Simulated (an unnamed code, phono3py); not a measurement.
# SrCl2 (Fm-3m): thermal conductivity with phono3py

Wanted: the sensitivity of κ of SrCl2 to the choices of the transport step.

Experimental results on record:
- thermal conductivity 2.3 W/m/K near room temperature (given in “Predicting the lattice thermal conductivity of solids by solving the Boltzmann transport equation: AFLOW - AAPL an automated, accurate and efficient framework”, 2017, arXiv:1611.05481)

Main program and level: phono3py 4.10.0; DFT RPBE, scalar-relativistic, plane waves, PAW; phono3py on the unnamed code's force constants.

## 1. The structure

Symmetry: Fm-3m, No. 225, cubic system. The conventional cell has a = 7.181 Å, b = 7.181 Å, c = 7.181 Å, α = 90.00°, β = 90.00°, γ = 90.00°. Nearest to Sr lie 8 Cl at 3.11 Å. Nearest to Cl lie 4 Sr at 3.11 Å. Farther neighbours, and contacts between anions beyond the nearest, are not listed.

## 2. Relaxation-time solution

The base run: each mode relaxes on its own with natural isotopes, and rates are split into normal and umklapp parts.

Input file phono3py.yaml:

```yaml
phono3py:
  version: "4.10.0"
  frequency_unit_conversion_factor: 15.633302
  symmetry_tolerance: 1.00000e-05

physical_unit:
  atomic_mass: "AMU"
  length: "angstrom"

space_group:
  type: "Fm-3m"
  number: 225
  Hall_symbol: "-F 4 2 3"

primitive_matrix:
- [  1.000000000000000,  0.000000000000000,  0.000000000000000 ]
- [  0.000000000000000,  1.000000000000000,  0.000000000000000 ]
- [  0.000000000000000,  0.000000000000000,  1.000000000000000 ]

supercell_matrix:
- [   2,   0,   0 ]
- [   0,   2,   0 ]
- [   0,   0,   2 ]

# [primitive_cell block left out]
unit_cell:
  lattice:
  - [     0.000000000000000,     3.590749245100000,     3.590749245100000 ] # a
  - [     3.590749245100000,     0.000000000000000,     3.590749245100000 ] # b
  - [     3.590749245100000,     3.590749245100000,     0.000000000000000 ] # c
  points:
  - symbol: Sr # 1
    coordinates: [  0.000000000000000,  0.000000000000000,  0.000000000000000 ]
    mass: 87.620000
    reduced_to: 1
  - symbol: Cl # 2
    coordinates: [  0.250000000000000,  0.250000000000000,  0.250000000000000 ]
    mass: 35.450000
    reduced_to: 2
  - symbol: Cl # 3
    coordinates: [  0.750000000000000,  0.750000000000000,  0.750000000000000 ]
    mass: 35.450000
    reduced_to: 3

# [supercell block left out]
phonon_supercell_matrix:
- [   4,   0,   0 ]
- [   0,   4,   0 ]
- [   0,   0,   4 ]

# [phonon_primitive_cell block left out]
# [phonon_supercell block left out]
nac:
  born_effective_charge:
  - # 1 (Sr)
    - [  2.511765244403419,  0.000000000000000,  0.000000000000000 ]
    - [  0.000000000000000,  2.511765244403419,  0.000000000000000 ]
    - [  0.000000000000000,  0.000000000000000,  2.511765244403419 ]
  - # 2 (Cl)
    - [ -1.255882622201709,  0.000000000000000,  0.000000000000000 ]
    - [  0.000000000000000, -1.255882622201710,  0.000000000000000 ]
    - [  0.000000000000000,  0.000000000000000, -1.255882622201710 ]
  - # 3 (Cl)
    - [ -1.255882622201709,  0.000000000000000,  0.000000000000000 ]
    - [  0.000000000000000, -1.255882622201710,  0.000000000000000 ]
    - [  0.000000000000000,  0.000000000000000, -1.255882622201710 ]
  dielectric_constant:
    - [  2.743242495933130,  0.000000000000000,  0.000000000000000 ]
    - [  0.000000000000000,  2.743242495933130,  0.000000000000000 ]
    - [  0.000000000000000,  0.000000000000000,  2.743242495933130 ]
  unit_conversion_factor: 14.399645
```

Command:

```sh
> phono3py phono3py.yaml --mesh 15 15 15 --br --isotope --nu --ts 50 100 150 200 300 400 500 600 800
```

Planned after this: two programs, one set of constants; without isotopes, third order supercell 2×2×2, supercell 4×4×4; another q-mesh, third order supercell 2×2×2, supercell 4×4×4; another q-mesh, third order supercell 2×2×2, supercell 4×4×4 (run 2); another q-mesh, third order supercell 2×2×2, supercell 4×4×4 (run 3); another q-mesh, third order supercell 2×2×2, supercell 4×4×4 (run 4); another q-mesh, third order supercell 2×2×2, supercell 4×4×4 (run 5); another q-mesh, third order supercell 2×2×2, supercell 4×4×4 (run 6); another q-mesh, third order supercell 2×2×2, supercell 4×4×4 (run 7); another q-mesh, third order supercell 2×2×2, supercell 4×4×4 (run 8); mesh convergence; boundary scattering, third order supercell 2×2×2, supercell 4×4×4; boundary scattering, third order supercell 2×2×2, supercell 4×4×4 (run 2); direct solution of the linearised equation, third order supercell 2×2×2, supercell 4×4×4; adding coherences, third order supercell 2×2×2, supercell 4×4×4; gaussian smearing, third order supercell 2×2×2, supercell 4×4×4; gaussian smearing, third order supercell 2×2×2, supercell 4×4×4 (run 2); two-phonon phase space, third order supercell 2×2×2, supercell 4×4×4; without the dipole term, third order supercell 2×2×2, supercell 4×4×4; A changed mass, third order supercell 2×2×2, supercell 4×4×4; mass disorder, third order supercell 2×2×2, supercell 4×4×4; an input with a fault, third order supercell 2×2×2, supercell 4×4×4. Settings of the main run: third order supercell 2×2×2, 4×4×4 supercell, pair cutoff 3.741 Å, dipole term on, q-mesh of the transport sums 15×15×15, isotopes natural, solver RTA, delta function tetrahedron.

Before running: what should come out for the κ at 300 K, RTA, natural isotopes, mesh 15×15×15; and κ at 300 K, with coherences, mesh 15×15×15?

On these constants κ of SrCl2 at 300 K is 0.958 W/(m K) in the base run, and solver and smearing choices on that mesh move it between 0.944 and 1.20. The two programs differ by up to 39 % on the same constants and mesh; they treat degenerate modes, coherences and the dipole term differently. The last step of the mesh series (23 to 29) moves κ at the middle temperature by +1.7 %, while the coarsest mesh gives 51 % of the densest value.

- κ at 300 K, RTA, natural isotopes, mesh 15×15×15: 0.958 W/m/K
- κ at 300 K, RTA, pure, mesh 15×15×15: 0.962 W/m/K
- κ at 300 K, LBTE, mesh 11×11×11: 0.916 W/m/K
- κ at 300 K, with coherences, mesh 15×15×15: 1.20 W/m/K
- κ at 300 K, no dipole term, mesh 15×15×15: 0.952 W/m/K

Normal processes make 45 % of the three-phonon scattering at 300 K, weighting modes by their heat capacity. A boundary length of 0.3 µm leaves 97 % of κ at 300 K. A boundary length of 1 µm leaves 99 % of κ at 300 K. Scaling the mass of Cl by 0.5 at fixed force constants, a model exercise, multiplies the isotope-free κ by 1.1. A mass variance of 0.1 on the Sr sites leaves 75 %. A measured thermal conductivity near room temperature is 2.3 W/m/K (arXiv:1611.05481); the calculated 0.958 W/m/K differs by -58 %. The relaxed cell is 9 % larger in volume than the database cell, which softens the phonons and lowers κ. Missing scattering can't explain a value that is too low; the supercell, the cutoff, the meshes, the functional and the use of 0 K frequencies are the likelier causes.

Wall times in the study that this comes from, which may hold more runs than are used here (RPBE, SrCl2, 3 atoms in the unit cell, third-order supercell 2×2×2), all on 4 threads of Arm Neoverse V1, shared host:

| program | run | k-mesh | cutoff | q-mesh | supercell | dense mesh | runs | wall time |
| --- | --- | --- | --- | --- | --- | --- | --- | --- |
| unnamed code | finite-displacement phonons and thermal conductivity | 4×4×4 | 420 eV | 4×4×4 | – | 15×15×15 | 1 | 5.4 min |
| phono3py | three-phonon scattering from given force constants | – | – | – | 4×4×4 | 15×15×15 | 10 | 7 to 11 s each |
| phono3py | three-phonon scattering from given force constants (altered settings) | – | – | – | 4×4×4 | 3×3×3 | 1 | 1.1 s |
| phono3py | three-phonon scattering from given force constants (altered settings) | – | – | – | 4×4×4 | 5×5×5 | 1 | 1.1 s |
| phono3py | three-phonon scattering from given force constants (altered settings) | – | – | – | 4×4×4 | 7×7×7 | 1 | 1.3 s |
| phono3py | three-phonon scattering from given force constants | – | – | – | 4×4×4 | 11×11×11 | 2 | 3 to 14 s each |
| phono3py | three-phonon scattering from given force constants | – | – | – | 4×4×4 | 13×13×13 | 1 | 5.8 s |
| phono3py | three-phonon scattering from given force constants | – | – | – | 4×4×4 | 17×17×17 | 2 | 1.3 to 21 s each |
| phono3py | three-phonon scattering from given force constants | – | – | – | 4×4×4 | 23×23×23 | 1 | 1.8 min |
| phono3py | three-phonon scattering from given force constants | – | – | – | 4×4×4 | 29×29×29 | 1 | 6.8 min |
| phono3py | three-phonon scattering from given force constants (altered settings) | – | – | – | 4×4×4 | – | 1 | 1.2 s |

[Long decimals in the printed logs are rounded to 6 places.]

[Logs are printed without paths, hosts, clocks, repeated set-up lines and the standing remarks that a program may print on its own settings, such as how far it seeks lower states.]

[Hosts, paths, dates, database ids (printed as entryN), source tags and the programs' standing remarks are cut or masked in the printed files.]

[Where the starting crystal was built by hand or by swapping elements, it need not be the compound's stable phase.]

[A step with changed settings may run another functional than the one named; its input shows which.]

[Pressures of single members of a volume series are the stress at the run's cutoff; with an incomplete basis they can lie off −dE/dV of the same runs, and they are not shown converged.]
